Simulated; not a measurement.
# Screening in Zn3Sb4O6F6 (I-43m), part 2 of 2

How strongly does Zn3Sb4O6F6 (I-43m) screen? Routes: perturbation theory, a sum over states and the RPA step of G0W0.

Linear response on PBE, plane waves, PAW. Known limits of the many-body steps: not at the basis limit; d shell near the gap, gap tends to lie low; no spin-orbit coupling.

So far. Step 2 (Response to a homogeneous field): One over ε∞ averages 0.27, near the quarter of exact exchange in PBE0. Step 3 (Independent-particle spectrum): The sum gives ε∞ = 4.19 without local fields.

### Step 3. Independent-particle spectrum (continued)

Level of this step: independent-particle optics on PBE, plane waves, PAW; PAW set soft_1.

Independent particles, no local fields, Gaussian width 0.2 eV. Table of loss function, xx=yy=zz by photon energy; read off at these points:

| photon energy (eV) | loss function, xx=yy=zz |
| --- | --- |
| 3.00 | 9.9e-5 |
| 3.50 | 0.0147 |
| 4.00 | 0.0291 |
| 4.50 | 0.0532 |
| 5.00 | 0.0555 |
| 5.50 | 0.118 |
| 6.00 | 0.169 |
| 6.50 | 0.223 |
| 7.00 | 0.241 |
| 7.50 | 0.241 |
| 8.00 | 0.285 |
| 8.50 | 0.267 |
| 9.00 | 0.262 |
| 9.50 | 0.489 |
| 10.00 | 0.392 |
| 10.50 | 0.378 |
| 11.00 | 0.356 |
| 11.50 | 0.350 |
| 12.00 | 0.349 |
| 12.50 | 0.425 |
| 13.00 | 0.452 |
| 13.50 | 0.486 |
| 14.00 | 0.510 |
| 14.50 | 0.483 |
| 15.00 | 0.476 |
| 15.50 | 0.575 |
| 16.00 | 0.622 |
| 16.50 | 0.661 |
| 17.00 | 0.711 |
| 17.50 | 0.725 |
| 18.00 | 0.769 |
| 18.50 | 0.989 |
| 18.60 | 0.991 |
| 19.00 | 0.925 |
| 19.50 | 0.873 |
| 20.00 | 0.966 |
| 20.50 | 0.985 |
| 21.00 | 1.07 |
| 21.50 | 1.15 |
| 22.00 | 1.18 |
| 22.50 | 1.23 |
| 23.00 | 1.16 |
| 23.50 | 1.00 |
| 24.00 | 0.984 |
| 24.40 | 1.10 |
| 24.50 | 1.09 |
| 25.00 | 1.02 |

### Step 4. RPA screening from the G0W0 run

Now the one-shot GW correction: screening in the RPA, then the self-energy of the levels asked for. This step takes PAW set soft_1 files.

This step: G0W0 on PBE, plane waves, PAW; PAW set soft_1.

Input file input.yaml:

```yaml
crystal:
  lattice:
    - [-4.06455, 4.06455, 4.06455]
    - [4.06455, -4.06455, 4.06455]
    - [4.06455, 4.06455, -4.06455]
  atoms:
    - { symbol: Zn, position: [0.0, 0.5, 0.5] }
    - { symbol: Zn, position: [0.5, 0.0, 0.5] }
    - { symbol: Zn, position: [0.5, 0.5, 0.0] }
    - { symbol: Sb, position: [0.3263421628, 0.0, 0.0] }
    - { symbol: Sb, position: [0.0, 0.0, 0.3263421628] }
    - { symbol: Sb, position: [0.0, 0.3263421628, 0.0] }
    - { symbol: Sb, position: [0.6736578372, 0.6736578372, 0.6736578372] }
    - { symbol: O, position: [0.0, 0.7488176488, 0.7488176488] }
    - { symbol: O, position: [0.2511823512, 0.0, 0.2511823512] }
    - { symbol: O, position: [0.0, 0.2511823512, 0.2511823512] }
    - { symbol: O, position: [0.7488176488, 0.0, 0.7488176488] }
    - { symbol: O, position: [0.2511823512, 0.2511823512, 0.0] }
    - { symbol: O, position: [0.7488176488, 0.7488176488, 0.0] }
    - { symbol: F, position: [0.25, 0.75, 0.5] }
    - { symbol: F, position: [0.75, 0.25, 0.5] }
    - { symbol: F, position: [0.5, 0.25, 0.75] }
    - { symbol: F, position: [0.5, 0.75, 0.25] }
    - { symbol: F, position: [0.75, 0.5, 0.25] }
    - { symbol: F, position: [0.25, 0.5, 0.75] }
kpoints:
  mp_grid: { grid: [4, 4, 4] }
hamiltonian:
  xc: pbe
  pseudopotentials: { kind: paw, paw: { folder: soft_1 } }
scf:
  occupations: { method: fixed }
gw:
  n_empty_bands: 1010
  ecut_chi: 140.0
  qp_bands: [v4, c4]
  qp_kpoints: band_edges
  screening: { model: contour_deformation }
```

On the command line:

```
$ dft run input.yaml --threads 2 --pin off --max-ram 92160MiB --backend cuda --events-out ev --progress --plain --runs-dir out --devices 1 --max-vram 13GiB
```

Numbers of over 12 decimals in the logs are rounded to 6 here.

The program printed:

```text
GPUs: using 1 of 1 available (devices: 1).
[...]
GPU FFT provider: cuFFT
GPU libraries: cuBLAS 13.8.2, cuFFT 12.4.0, cuSOLVER 12.3.4
Crystal: 19 atoms, lattice volume = 268.595 Å³
Basis set: ecut = 420 eV, 5281 PW (Γ)
Bands: 106, of which v1, the nominal top of the filled ones, is band 87 counted from 1 (86 counted from 0)
Symmetry: 24 space group operations
[...]
k-points: 8 of 64 (time reversal used)
[...]
0    91     11.0756   -11.4451    -3.5252   -15.8090  0.8048    11.9224    11.9143  root
[...]
7    88      9.1249    -9.3252    -3.4198   -13.3217  0.8254     9.7044     9.7016  root
     7    89      9.1249    -9.3252    -3.4198   -13.3217  0.8254     9.7044     9.7016  root
     7    90     11.3703   -10.2404    -3.5349   -14.4909  0.8162    12.0909    12.0858  root
     7    91     11.5182   -10.6523    -3.9487   -15.4722  0.8046    12.3995    12.3894  root
[key lines of the parts left out:]
SCF converged after 12 iterations
Free energy (F): -44152.187449 eV
Fermi energy:    6.305358 eV
```

It took 1.9 min on 1 × NVIDIA H100 80GB HBM3 (shared by 6 runs) with 2 threads of AMD EPYC 7R13 (Zen 3), shared host; peak memory 4.1 GiB.

This step gave:

```
bands summed                                 : 1097
RPA ε∞ on this mesh (eigenvalues)            : 3.591, 3.591, 3.591
plane waves in the screening matrix          : 959
G0W0 gap on the mesh                         : 4.871 eV
k of the valence top                         : 0, 0, 0
k of the conduction bottom                   : -0.5, -0.5, -0.5
starting gap on the mesh                     : 2.820 eV
least direct G0W0 gap on the computed points : 4.902 eV
```

The gap on the mesh goes from 2.82 eV to 4.87 eV, a correction of +2.05 eV. Between the two edge states, bare exchange in place of the xc potential would open the gap by 11.56 eV, and correlation takes back 9.51 eV.

Mean over the mesh in bins of 0.25 1/Å. Static inverse dielectric function, diagonal against length of q+G:

| length of q+G (Å⁻¹) | static inverse dielectric function, diagonal |
| --- | --- |
| 0.27 | 0.292 |
| 0.53 | 0.326 |
| 0.78 | 0.374 |
| 1.00 | 0.425 |
| 1.25 | 0.489 |
| 1.51 | 0.550 |
| 1.77 | 0.605 |
| 2.01 | 0.656 |
| 2.26 | 0.703 |
| 2.51 | 0.745 |
| 2.75 | 0.781 |
| 2.99 | 0.812 |
| 3.24 | 0.839 |
| 3.50 | 0.862 |
| 3.75 | 0.882 |
| 4.00 | 0.898 |
| 4.25 | 0.912 |
| 4.50 | 0.924 |
| 4.75 | 0.935 |
| 5.00 | 0.945 |
| 5.25 | 0.953 |
| 5.50 | 0.961 |
| 5.75 | 0.967 |
| 5.97 | 0.972 |

### Step 5. The values together

Times are wall times on 1 × NVIDIA H100 80GB HBM3 (shared by 6 runs) with 2 threads of AMD EPYC 7R13 (Zen 3), shared host, good to a factor of about two.

| method | mesh | ε∞, low | middle | high | mean | time |
| --- | --- | --- | --- | --- | --- | --- |
| perturbation theory (local fields and xc kernel) | 4×4×4 (response on 64 points) | 3.77 | 3.77 | 3.77 | 3.77 | 74 s |
| sum over states (no local fields) | 4×4×4 | 4.19 | 4.19 | 4.19 | 4.19 | 38 s |
| RPA with local fields, on the GW mesh | 4×4×4 | 3.59 | 3.59 | 3.59 | 3.59 | 1.9 min |

### Step 6. Results

| Property | Result |
| --- | --- |
| perturbation theory (local fields and xc kernel) | 3.77, 3.77, 3.77 |
| sum over states (no local fields) | 4.19, 4.19, 4.19 |
| RPA with local fields, on the GW mesh | 3.59, 3.59, 3.59 |

What this shows: Mean Born effective charge: Zn1 2.48, Sb4 3.30, O8 -1.94, F14 -1.50 e. Distinct peaks of the ε₂, xx=yy=zz stand at 5.4 and 6.3 eV; the one at 5.4 eV is strongest. Distinct peaks of the loss function, xx=yy=zz stand at 9.5, 22.5 and 24.4 eV; the one at 22.5 eV is strongest. The sum without local fields gives 4.19 in the mean against 3.77 by perturbation theory; local fields lower ε∞ and the xc kernel gives part of it back, though the sum also carries the error of its own mesh. The RPA values on the 4×4×4 mesh average 0.95 times those of perturbation theory (means 3.59 and 3.77). Without the xc kernel RPA should lie a little lower, as the mean does. PBE usually puts the gap too low, which tends to raise ε∞. Ions are clamped, so the lattice part of the static constant is not in these numbers.

[Paths, hosts, dates, memory and timing lines, banners, echoed tables and standing remarks are left out of the program output.]

[Logs are printed without paths, hosts, clocks, repeated set-up lines and the standing remarks that a program may print on its own settings, such as how far it seeks lower states.]

[Runs of the session that timed out or met a known fault of the program may be left out.]

[Cells called generated may have been cut or substituted from an entry of the Crystallography Open Database or the Materials Project.]

[Hosts, paths, dates, database ids (printed as entryN), source tags and the programs' standing remarks are cut or masked in the printed files.]
